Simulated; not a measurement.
# Pt_Zn (0) in a 72-atom cell of ZnO (P6_3mc)

Wanted: the geometry of Pt_Zn at charge 0 in ZnO (P6_3mc), and the states that it brings. We take a cell of 72 host atoms with 1 Zn taken out and 1 Pt put in.

Method: plane-wave PAW DFT, r2SCAN; relaxation and single points of a defect supercell.

**1. The structure**

The cell holds 72 atoms: 35 Zn, 36 O and 1 Pt. Cell: a = 9.705 Å, b = 9.705 Å, c = 10.424 Å, α = 90.0°, β = 90.0°, γ = 120.0°. It derives from ZnO (space group P6_3mc). Nearest the centre at fractional (0.444, 0.556, 0.500): Pt38 at 0.00 Å, O11 at 1.97 Å, O43 at 1.97 Å, O35 at 1.97 Å, O40 at 1.98 Å, Zn9 at 3.21 Å, Zn41 at 3.21 Å, Zn13 at 3.21 Å.

Screening for the image-charge correction: ε∞ = (5.30, 5.30, 5.34), ε0 = (10.07, 10.07, 10.93), from a response run on this crystal (DFPT, PBEsol) at that run's own cell.

The cell's shortest repeat is 9.7 Å.

**2. Relaxing the atoms, r2SCAN**

Random displacements of about 0.05 Å break the site symmetry at the start, so that the relaxation can reach a distorted minimum if there is one. Forces are taken at one point at (¼, ¼, ¼).

A first try with fixed occupations did not converge (80 cycles in all, 3.1 min). This run has a Fermi–Dirac width of 0.01 eV.

Input file q0.relax_smeared/input.yaml:

```yaml
crystal:
  lattice:
    - [9.70468648, 0.0, 0.0]
    - [-4.85234324, 8.40450503, 0.0]
    - [0.0, 0.0, 10.424417]
  atoms:
    - { symbol: Zn, position: [0.22222222, 0.11111111, 0.25020876] }
    - { symbol: Zn, position: [0.11111111, 0.22222222, 0.00020876] }
    - { symbol: O, position: [0.22222222, 0.11111111, 0.43994624] }
    - { symbol: O, position: [0.11111111, 0.22222222, 0.18994624] }
    - { symbol: Zn, position: [0.22222222, 0.11111111, 0.75020876] }
    - { symbol: Zn, position: [0.11111111, 0.22222222, 0.50020876] }
    - { symbol: O, position: [0.22222222, 0.11111111, 0.93994624] }
    - { symbol: O, position: [0.11111111, 0.22222222, 0.68994624] }
    - { symbol: Zn, position: [0.22222222, 0.44444444, 0.25020876] }
    - { symbol: Zn, position: [0.11111111, 0.55555556, 0.00020876] }
    - { symbol: O, position: [0.22222222, 0.44444444, 0.43994624] }
    - { symbol: O, position: [0.11111111, 0.55555556, 0.18994624] }
    - { symbol: Zn, position: [0.22222222, 0.44444444, 0.75020876] }
    - { symbol: Zn, position: [0.11111111, 0.55555556, 0.50020876] }
    - { symbol: O, position: [0.22222222, 0.44444444, 0.93994624] }
    - { symbol: O, position: [0.11111111, 0.55555556, 0.68994624] }
    - { symbol: Zn, position: [0.22222222, 0.77777778, 0.25020876] }
    - { symbol: Zn, position: [0.11111111, 0.88888889, 0.00020876] }
    - { symbol: O, position: [0.22222222, 0.77777778, 0.43994624] }
    - { symbol: O, position: [0.11111111, 0.88888889, 0.18994624] }
    - { symbol: Zn, position: [0.22222222, 0.77777778, 0.75020876] }
    - { symbol: Zn, position: [0.11111111, 0.88888889, 0.50020876] }
    - { symbol: O, position: [0.22222222, 0.77777778, 0.93994624] }
    - { symbol: O, position: [0.11111111, 0.88888889, 0.68994624] }
    - { symbol: Zn, position: [0.55555556, 0.11111111, 0.25020876] }
    - { symbol: Zn, position: [0.44444444, 0.22222222, 0.00020876] }
    - { symbol: O, position: [0.55555556, 0.11111111, 0.43994624] }
    - { symbol: O, position: [0.44444444, 0.22222222, 0.18994624] }
    - { symbol: Zn, position: [0.55555556, 0.11111111, 0.75020876] }
    - { symbol: Zn, position: [0.44444444, 0.22222222, 0.50020876] }
    - { symbol: O, position: [0.55555556, 0.11111111, 0.93994624] }
    - { symbol: O, position: [0.44444444, 0.22222222, 0.68994624] }
    - { symbol: Zn, position: [0.55555556, 0.44444444, 0.25020876] }
    - { symbol: Zn, position: [0.44444444, 0.55555556, 0.00020876] }
    - { symbol: O, position: [0.55555556, 0.44444444, 0.43994624] }
    - { symbol: O, position: [0.44444444, 0.55555556, 0.18994624] }
    - { symbol: Zn, position: [0.55555556, 0.44444444, 0.75020876] }
    - { symbol: Pt, position: [0.44444444, 0.55555556, 0.50020876] }
    - { symbol: O, position: [0.55555556, 0.44444444, 0.93994624] }
    - { symbol: O, position: [0.44444444, 0.55555556, 0.68994624] }
    - { symbol: Zn, position: [0.55555556, 0.77777778, 0.25020876] }
    - { symbol: Zn, position: [0.44444444, 0.88888889, 0.00020876] }
    - { symbol: O, position: [0.55555556, 0.77777778, 0.43994624] }
    - { symbol: O, position: [0.44444444, 0.88888889, 0.18994624] }
    - { symbol: Zn, position: [0.55555556, 0.77777778, 0.75020876] }
    - { symbol: Zn, position: [0.44444444, 0.88888889, 0.50020876] }
    - { symbol: O, position: [0.55555556, 0.77777778, 0.93994624] }
    - { symbol: O, position: [0.44444444, 0.88888889, 0.68994624] }
    - { symbol: Zn, position: [0.88888889, 0.11111111, 0.25020876] }
    - { symbol: Zn, position: [0.77777778, 0.22222222, 0.00020876] }
    - { symbol: O, position: [0.88888889, 0.11111111, 0.43994624] }
    - { symbol: O, position: [0.77777778, 0.22222222, 0.18994624] }
    - { symbol: Zn, position: [0.88888889, 0.11111111, 0.75020876] }
    - { symbol: Zn, position: [0.77777778, 0.22222222, 0.50020876] }
    - { symbol: O, position: [0.88888889, 0.11111111, 0.93994624] }
    - { symbol: O, position: [0.77777778, 0.22222222, 0.68994624] }
    - { symbol: Zn, position: [0.88888889, 0.44444444, 0.25020876] }
    - { symbol: Zn, position: [0.77777778, 0.55555556, 0.00020876] }
    - { symbol: O, position: [0.88888889, 0.44444444, 0.43994624] }
    - { symbol: O, position: [0.77777778, 0.55555556, 0.18994624] }
    - { symbol: Zn, position: [0.88888889, 0.44444444, 0.75020876] }
    - { symbol: Zn, position: [0.77777778, 0.55555556, 0.50020876] }
    - { symbol: O, position: [0.88888889, 0.44444444, 0.93994624] }
    - { symbol: O, position: [0.77777778, 0.55555556, 0.68994624] }
    - { symbol: Zn, position: [0.88888889, 0.77777778, 0.25020876] }
    - { symbol: Zn, position: [0.77777778, 0.88888889, 0.00020876] }
    - { symbol: O, position: [0.88888889, 0.77777778, 0.43994624] }
    - { symbol: O, position: [0.77777778, 0.88888889, 0.18994624] }
    - { symbol: Zn, position: [0.88888889, 0.77777778, 0.75020876] }
    - { symbol: Zn, position: [0.77777778, 0.88888889, 0.50020876] }
    - { symbol: O, position: [0.88888889, 0.77777778, 0.93994624] }
    - { symbol: O, position: [0.77777778, 0.88888889, 0.68994624] }
  host:
    repeats: [3, 3, 2]
    atoms:
      - { symbol: Zn, position: [0.66666667, 0.33333333, 0.50041752] }
      - { symbol: Zn, position: [0.33333333, 0.66666667, 0.00041752] }
      - { symbol: O, position: [0.66666667, 0.33333333, 0.87989248] }
      - { symbol: O, position: [0.33333333, 0.66666667, 0.37989248] }
basis:
  ecutwfc: 500
  xc_grid: 2
hamiltonian:
  xc: r2scan
  pseudopotentials: { kind: paw, paw: { folder: soft_1 } }
kpoints:
  mp_grid: { grid: [1, 1, 1], shift: [0.25, 0.25, 0.25] }
scf:
  occupations: { method: fermi_dirac, width: 0.01 }
  max_iter: 80
output:
  forces: true
  charged_corrections:
    epsilon: [5.3, 5.3, 5.34]
    static_epsilon: [10.07, 10.07, 10.93]
    defect_position: [0.444444, 0.555556, 0.500209]
relax:
  f_tol: 0.02
  max_steps: 80
  random_displacement: { amplitude: 0.05, seed: 2290 }
checkpoint:
  write: "../q0.relax_smeared.run"
  compress: false
  write_wavefunctions: true
  write_every: 100000
```

Command:

```
dft run input.yaml --threads 4 --pin off --max-ram 15073MiB --backend cpu --events-out ev --progress --plain --runs-dir out
```

Numbers of over 12 decimals in the logs are rounded to 6 here.

The program printed:

```text
[... repeated set-up lines and file paths are left out, and long positions are rounded to six places ...]
Engine: dft, aarch64-unknown-linux-gnu
Pseudopotentials: kind: paw
Pseudopotential: Zn, paw, valence charge 12, recommended cutoff 500 eV (meta_gga), soft_1/Zn.paw
Pseudopotential: O, paw, valence charge 6, recommended cutoff 500 eV (meta_gga), soft_1/O.paw
Pseudopotential: Pt, paw, valence charge 18, recommended cutoff 500 eV (meta_gga), soft_1/Pt.paw
Functional definition: r2SCAN
  parameter k0 = 0.174
  parameter k1 = 0.065
  parameter a1 = 4.9479
  exchange = r2scan_x(k0 = k0, k1 = k1, a1 = a1)
  correlation = r2scan_c
Crystal: 72 atoms, lattice volume = 850.248 Å³
Basis set: ecut = 500 eV, 21561 PW (Γ), exchange–correlation on 144×144×160 points (8 copies of the dense FFT grid, shifted against one another)
Bands: 399, of which v1, the nominal top of the filled ones, is band 327 counted from 1 (326 counted from 0)
Symmetry: 1 space group operations
k-points: 1
Non-local potential: Zn, projectors of the file, l = 0: 2, l = 1: 2, l = 2: 3, l = 3: 1
Non-local potential: O, projectors of the file, l = 0: 2, l = 1: 2, l = 2: 1
Non-local potential: Pt, projectors of the file, l = 0: 3, l = 1: 2, l = 2: 2, l = 3: 1
PAW form: soft (Blöchl's): semilocal exchange-correlation on the pseudo side does not see the compensation charge
PAW frozen core: Zn, regenerated for the run's functional (the file was generated under x = pbe(κ = 0.804, μ = 0.219515), c = pbe(β = 0.066725))
PAW frozen core: O, regenerated for the run's functional (the file was generated under x = pbe(κ = 0.804, μ = 0.219515), c = pbe(β = 0.066725))
PAW frozen core: Pt, regenerated for the run's functional (the file was generated under x = pbe(κ = 0.804, μ = 0.219515), c = pbe(β = 0.066725))
PAW one-centre angular grid: Zn, 590 points (default); XC on 160 Gauss nodes
PAW one-centre angular grid: O, 302 points (default); XC on 160 Gauss nodes
PAW one-centre angular grid: Pt, 590 points (default); XC on 160 Gauss nodes
Initial density: superposition of atomic densities (chi_scale 0.1, normalization cell, long waves kept (reshape's long-wave potential 0.21 eV rms))
Initial wavefunctions: pseudopotential atomic-orbital guess
Functional: x = r2scan, c = r2scan; τ floored in thin density (d = 2e-4 eV/Å³)
SCF iter   1: F=—  HF=-149443.537840 eV  |F-HF|=—  |Δ(HF+E_count)|=         —  Δρ=1.31e-1  dr2=1.35e2  dr2_τ=3.71e0  ethr=3.10e-3  ⟨swp⟩=6.0  Hψ=1698  notcnv=0  defer=3
preconditioner: auto → Resta (q_TF=auto, 2.612 Å⁻¹)  ε∞=5.8  [insulator: Δε(μ)=0.102 eV  Ē_g=14.758 eV  σ=0.010 eV  W_gap=0.99  n_scr=242 (ndim 8)  ℏωp=32.4 eV  f_vac=0.000  D(μ)=2.43/eV (n_scr^D=2)  ε∞_Penn≈5.8]
SCF iter   2: F=—  HF=-149426.028522 eV  |F-HF|=—  |Δ(HF+E_count)|=    1.75e1  Δρ=4.80e-2  dr2=2.78e1  dr2_τ=6.12e0  ethr=3.10e-3  ⟨swp⟩=3.0  Hψ=799  notcnv=0  defer=65
SCF iter   3: F=—  HF=-149421.871327 eV  |F-HF|=—  |Δ(HF+E_count)|=    4.16e0  Δρ=2.97e-2  dr2=5.77e0  dr2_τ=3.45e-1  ethr=3.10e-3  ⟨swp⟩=2.0  Hψ=792  notcnv=0  defer=65
SCF iter   4: F=—  HF=-149422.519951 eV  |F-HF|=—  |Δ(HF+E_count)|=   6.49e-1  Δρ=3.40e-2  dr2=6.77e0  dr2_τ=9.96e-1  ethr=8.82e-4  ⟨swp⟩=3.0  Hψ=794  notcnv=0  defer=65
SCF iter   5: F=—  HF=-149421.669322 eV  |F-HF|=—  |Δ(HF+E_count)|=   8.51e-1  Δρ=1.51e-2  dr2=8.88e-1  dr2_τ=8.48e-2  ethr=8.82e-4  ⟨swp⟩=2.0  Hψ=792  notcnv=0  defer=65
SCF iter   6: F=—  HF=-149422.006073 eV  |F-HF|=—  |Δ(HF+E_count)|=   3.37e-1  Δρ=2.14e-2  dr2=1.77e0  dr2_τ=2.81e-1  ethr=1.36e-4  ⟨swp⟩=2.0  Hψ=668  notcnv=0  defer=65
SCF iter   7: F=—  HF=-149421.884302 eV  |F-HF|=—  |Δ(HF+E_count)|=   1.22e-1  Δρ=1.64e-2  dr2=9.98e-1  dr2_τ=8.41e-2  ethr=1.36e-4  ⟨swp⟩=2.0  Hψ=668  notcnv=0  defer=65
SCF iter   8: F=—  HF=-149421.815342 eV  |F-HF|=—  |Δ(HF+E_count)|=   6.90e-2  Δρ=6.55e-3  dr2=2.14e-1  dr2_τ=1.20e-2  ethr=1.36e-4  ⟨swp⟩=2.0  Hψ=786  notcnv=0  defer=65
SCF iter   9: F=—  HF=-149421.813408 eV  |F-HF|=—  |Δ(HF+E_count)|=   1.93e-3  Δρ=8.81e-3  dr2=3.06e-1  dr2_τ=3.79e-2  ethr=3.27e-5  ⟨swp⟩=2.0  Hψ=668  notcnv=0  defer=65
SCF iter  10: F=—  HF=-149421.803257 eV  |F-HF|=—  |Δ(HF+E_count)|=   1.02e-2  Δρ=5.28e-3  dr2=1.08e-1  dr2_τ=4.18e-3  ethr=3.27e-5  ⟨swp⟩=2.0  Hψ=335  notcnv=0  defer=65
SCF iter  11: F=—  HF=-149421.802800 eV  |F-HF|=—  |Δ(HF+E_count)|=   4.56e-4  Δρ=4.41e-3  dr2=7.87e-2  dr2_τ=1.32e-2  ethr=1.65e-5  ⟨swp⟩=2.0  Hψ=345  notcnv=0  defer=65
SCF iter  12: F=—  HF=-149421.801910 eV  |F-HF|=—  |Δ(HF+E_count)|=   8.91e-4  Δρ=3.83e-3  dr2=5.72e-2  dr2_τ=2.30e-3  ethr=1.20e-5  ⟨swp⟩=1.0  Hψ=459  notcnv=0  defer=65
SCF iter  13: F=—  HF=-149421.800825 eV  |F-HF|=—  |Δ(HF+E_count)|=   1.08e-3  Δρ=2.12e-3  dr2=1.81e-2  dr2_τ=3.81e-3  ethr=8.75e-6  ⟨swp⟩=2.0  Hψ=335  notcnv=0  defer=65
SCF iter  14: F=—  HF=-149421.800844 eV  |F-HF|=—  |Δ(HF+E_count)|=   1.91e-5  Δρ=2.26e-3  dr2=1.97e-2  dr2_τ=1.08e-3  ethr=2.76e-6  ⟨swp⟩=1.0  Hψ=334  notcnv=0  defer=65
SCF iter  15: F=—  HF=-149421.800326 eV  |F-HF|=—  |Δ(HF+E_count)|=   5.18e-4  Δρ=3.74e-4  dr2=4.97e-4  dr2_τ=7.42e-5  ethr=2.76e-6  ⟨swp⟩=1.0  Hψ=334  notcnv=0  defer=65
SCF iter  16: F=—  HF=-149421.801064 eV  |F-HF|=—  |Δ(HF+E_count)|=   7.38e-4  Δρ=1.28e-4  dr2=6.18e-5  dr2_τ=7.19e-6  ethr=7.60e-8  ⟨swp⟩=2.0  Hψ=339  notcnv=0  defer=65
SCF iter  17: F=-149421.801060 eV  HF=-149421.801063 eV  |F-HF|=3.50e-6  |Δ(HF+E_count)|=   6.80e-7  Δρ=4.14e-5  dr2=6.80e-6  dr2_τ=1.22e-6  ethr=1.53e-9  ⟨swp⟩=3.0  Hψ=1390  notcnv=0
SCF 1 converged in 17 iterations: F = -149421.801060 eV  dr2 = 6.80e-6
  greatest PAW one-centre occupation: 1.000 electrons in one spin orbital (limit 2), on the Pt atom at site 37 (counted from 0), in its partial waves of l = 0
relax step   1: F+E_penalty+E_count = -149421.80105998 eV  Δ(F+E_penalty+E_count) = +0.000e0 eV  max|allowed force component| = 3.817e0 eV/Å  Δτ_max = 0.0000 Å  (17 SCF iters, dr2 threshold 1.00e-5 eV, accepted)
[... the SCF cycles and remarks between the steps are left out from here to the last step ...]
relax step   2: F+E_penalty+E_count = -149423.64989010 eV  Δ(F+E_penalty+E_count) = -1.849e0 eV  max|allowed force component| = 1.398e0 eV/Å  Δτ_max = 0.1405 Å  (24 SCF iters, dr2 threshold 1.00e-4 eV, accepted)
relax step   3: F+E_penalty+E_count = -149424.54100341 eV  Δ(F+E_penalty+E_count) = -8.911e-1 eV  max|allowed force component| = 7.677e-1 eV/Å  Δτ_max = 0.2000 Å  (7 SCF iters, dr2 threshold 1.00e-4 eV, accepted)
relax step   4: F+E_penalty+E_count = -149424.75652545 eV  Δ(F+E_penalty+E_count) = -2.155e-1 eV  max|allowed force component| = 8.164e-1 eV/Å  Δτ_max = 0.1916 Å  (7 SCF iters, dr2 threshold 7.91e-5 eV, accepted)
relax step   5: F+E_penalty+E_count = -149424.95501049 eV  Δ(F+E_penalty+E_count) = -1.985e-1 eV  max|allowed force component| = 7.183e-1 eV/Å  Δτ_max = 0.1966 Å  (7 SCF iters, dr2 threshold 1.00e-4 eV, accepted)
relax step   6: F+E_penalty+E_count = -149425.07870068 eV  Δ(F+E_penalty+E_count) = -1.237e-1 eV  max|allowed force component| = 5.888e-1 eV/Å  Δτ_max = 0.1902 Å  (7 SCF iters, dr2 threshold 1.00e-4 eV, accepted)
relax step   7: F+E_penalty+E_count = -149425.06567316 eV  Δ(F+E_penalty+E_count) = +1.303e-2 eV  max|allowed force component| = 7.529e-1 eV/Å  Δτ_max = 0.2000 Å  (8 SCF iters, dr2 threshold 1.00e-4 eV, rejected (line search))
relax step   8: F+E_penalty+E_count = -149425.15003157 eV  Δ(F+E_penalty+E_count) = -7.133e-2 eV  max|allowed force component| = 2.252e-1 eV/Å  Δτ_max = 0.1000 Å  (10 SCF iters, accepted)
relax step   9: F+E_penalty+E_count = -149425.15967791 eV  Δ(F+E_penalty+E_count) = -9.646e-3 eV  max|allowed force component| = 8.449e-2 eV/Å  Δτ_max = 0.0465 Å  (7 SCF iters, dr2 threshold 7.42e-6 eV, accepted)
relax step  10: F+E_penalty+E_count = -149425.16132512 eV  Δ(F+E_penalty+E_count) = -1.647e-3 eV  max|allowed force component| = 1.492e-1 eV/Å  Δτ_max = 0.0270 Å  (7 SCF iters, dr2 threshold 1.00e-6 eV, accepted)
relax step  11: F+E_penalty+E_count = -149425.16306132 eV  Δ(F+E_penalty+E_count) = -1.736e-3 eV  max|allowed force component| = 1.291e-2 eV/Å  Δτ_max = 0.0125 Å  (6 SCF iters, dr2 threshold 3.13e-6 eV, accepted)
iter 1 solved again at ethr=1.51e-10 eV; its pass at ethr=3.10e-3 eV (dr2=9.86e-7 eV) is discarded
SCF iter   1: F=—  HF=-149425.163062 eV  |F-HF|=—  |Δ(HF+E_count)|=         —  Δρ=1.17e-5  dr2=9.84e-7  dr2_τ=8.12e-8  ethr=1.51e-10  ⟨swp⟩=1.0  Hψ=1107  notcnv=0  defer=65
SCF iter   2: F=—  HF=-149425.163062 eV  |F-HF|=—  |Δ(HF+E_count)|=   1.15e-7  Δρ=4.95e-6  dr2=3.17e-7  dr2_τ=1.49e-8  ethr=1.50e-10  ⟨swp⟩=2.0  Hψ=657  notcnv=0  defer=65
SCF iter   3: F=—  HF=-149425.163062 eV  |F-HF|=—  |Δ(HF+E_count)|=  8.44e-10  Δρ=3.24e-6  dr2=1.46e-7  dr2_τ=2.63e-9  ethr=4.84e-11  ⟨swp⟩=3.0  Hψ=655  notcnv=0  defer=65
SCF iter   4: F=-149425.163062 eV  HF=-149425.163062 eV  |F-HF|=1.13e-8  |Δ(HF+E_count)|=   6.05e-9  Δρ=1.34e-6  dr2=1.25e-8  dr2_τ=1.25e-9  ethr=1.53e-11  ⟨swp⟩=4.0  Hψ=1344  notcnv=0
SCF 12 converged in 4 iterations: F = -149425.163062 eV  dr2 = 1.25e-8
relax step  12: F+E_penalty+E_count = -149425.16306176 eV  Δ(F+E_penalty+E_count) = -4.371e-7 eV  max|allowed force component| = 1.280e-2 eV/Å  Δτ_max = 0.0000 Å  (4 SCF iters, accepted)
NSCF: frozen V_eff on 1 k-points
the band table was solved once a step of the walk had ended and its energy, with any forces and stress, was formed, with the checks that follow a solve (1363 applications of the Hamiltonian). They found nothing against the state; [...]
iter 1 solved again at ethr=1.95e-12 eV; its pass at ethr=3.10e-3 eV (dr2=1.27e-8 eV) is discarded
SCF iter   1: F=—  HF=-149425.163062 eV  |F-HF|=—  |Δ(HF+E_count)|=         —  Δρ=1.34e-6  dr2=1.25e-8  dr2_τ=1.25e-9  ethr=1.95e-12  ⟨swp⟩=2.0  Hψ=1433  notcnv=0
SCF iter   2: F=-149425.163062 eV  HF=-149425.163062 eV  |F-HF|=1.08e-9  |Δ(HF+E_count)|=   2.79e-9  Δρ=4.53e-7  dr2=2.32e-9  dr2_τ=2.94e-10  ethr=1.91e-12  ⟨swp⟩=3.0  Hψ=1018  notcnv=0
SCF 13 converged in 2 iterations: F = -149425.163062 eV  dr2 = 2.32e-9
NSCF: frozen V_eff on 1 k-points
the band table was solved once a step of the walk had ended and its energy, with any forces and stress, was formed, with the checks that follow a solve (1124 applications of the Hamiltonian). They found nothing against the state; [...]
SCF converged after 2 iterations
Free energy (F): -149425.163062 eV
Harris-Foulkes:  -149425.163062 eV  (|F-HF|=1.08e-9)
Internal energy: -149425.163062 eV  (E = F + TS)
E sigma→0 (E₀):  -149425.163062 eV
Fermi energy:    8.233877 eV
--- Per-component energies (eV) ---
  E_band       = 557.904550
  E_kinetic    = 11794.633075
  E_local      = -80168.489904  (includes V_loc(G=0)·N_el)
  E_nonlocal   = 31188.614624
  E_hartree    = 30245.192062
  E_xc         = -5195.480193
  E_vxc        = -5734.152490  (∫ρ·V_xc dr)
  E_paw        = -82595.327921  (= ΣΔE_a)
  E_vpaw       = -17353.202375  (= ΣTr[D̂ρ^β])
  E_aug_tail   = 0.012373  (compensation charges beyond the density's cutoff)
  E_vtau       = 340.106422  (kinetic-family band-sum trace: ∫τ·v_τ [+ j·A + Jᵃ·Aᵃ] dr)
  E_ewald      = -54686.544089
  E_core_change = -7.773088  (= ΣΔE_core)
  E_smearing   = -0.000000  (= −TS)
  E_closure    = 0.000000  (closes the sum)
  Σ components = -149425.163062   (vs F -149425.163062, Δ=0.00e0)
--- Forces (eV/Å), atoms counted from 1 ---
  atom   1  Zn    -0.00027533    -0.00019326    -0.00117193
  atom   2  Zn     0.00048272    -0.00123578    -0.00123851
  [... 6 atoms left out ...]
  atom   9  Zn    -0.00085710    -0.00093989     0.00577781
  [... 1 atom left out ...]
  atom  11  O      0.00567547     0.00790552     0.00152389
  [... 1 atom left out ...]
  atom  13  Zn     0.00286475     0.00102520    -0.00621799
  [... 19 atoms left out ...]
  atom  33  Zn    -0.00120265     0.00014657     0.00377416
  [... 1 atom left out ...]
  atom  35  O     -0.00214834    -0.00068495     0.00015895
  [... 2 atoms left out ...]
  atom  38  Pt     0.00316851     0.00067797    -0.01264564
  [... 1 atom left out ...]
  atom  40  O      0.00074578    -0.00326294     0.00747503
  atom  41  Zn    -0.00009576     0.00105707     0.00081300
  [... 1 atom left out ...]
  atom  43  O     -0.00304291    -0.00766247    -0.00160648
  [... 1 atom left out ...]
  atom  45  Zn     0.00125196    -0.00433631    -0.00458119
  [... 27 atoms left out ...]
  max |Σ_I F_I| component: 7.60e-3 eV/Å
--- Band table (eV) ---
  k-point 0: bands = ["-91.6589", "-45.6431", "-45.4550", "-44.6806", [... 391 left out ...] "17.7687", "17.9783", "17.9976", "18.0852"]
--- Relaxed structure (12 steps of the walk, 11 accepted, 0 SCFs on fresh bases) ---
  F+E_penalty+E_count = -149425.16306176 eV   max|allowed force component| = 1.280e-2 eV/Å
  atoms:
    - { symbol: Zn, position: [0.224384, 0.109400, 0.249453] }
    - { symbol: Zn, position: [0.110830, 0.221467, -0.001461] }
    [... 6 atoms left out ...]
    - { symbol: Zn, position: [0.214677, 0.435593, 0.251235] }
    [... 1 atom left out ...]
    - { symbol: O, position: [0.189125, 0.409612, 0.442371] }
    [... 1 atom left out ...]
    - { symbol: Zn, position: [0.218120, 0.442898, 0.749035] }
    [... 19 atoms left out ...]
    - { symbol: Zn, position: [0.556076, 0.443943, 0.252515] }
    [... 1 atom left out ...]
    - { symbol: O, position: [0.563534, 0.436475, 0.434959] }
    [... 2 atoms left out ...]
    - { symbol: Pt, position: [0.408348, 0.592357, 0.478179] }
    [... 1 atom left out ...]
    - { symbol: O, position: [0.436662, 0.562859, 0.673566] }
    - { symbol: Zn, position: [0.564309, 0.785242, 0.251081] }
    [... 1 atom left out ...]
    - { symbol: O, position: [0.590620, 0.811460, 0.442104] }
    [... 1 atom left out ...]
    - { symbol: Zn, position: [0.556778, 0.781529, 0.748890] }
    [... 27 atoms left out ...]
```

Run time: 8.4 min. Hardware: 4 threads of Arm Neoverse V1, shared host; peak memory 2.9 GiB.

(Part 1 of 2 ends here.)

[Logs are printed without paths, hosts, clocks, repeated set-up lines and the standing remarks that a program may print on its own settings, such as how far it seeks lower states.]

[Hosts, paths, dates, database ids (printed as entryN), source tags and the programs' standing remarks are cut or masked in the printed files.]

[A defect's name tells the site on which it was built; relaxed atoms can leave that site.]

[For some hosts the program warned that the k-mesh of the response run may be too coarse for force constants and the static dielectric constant; such warnings are not shown here.]
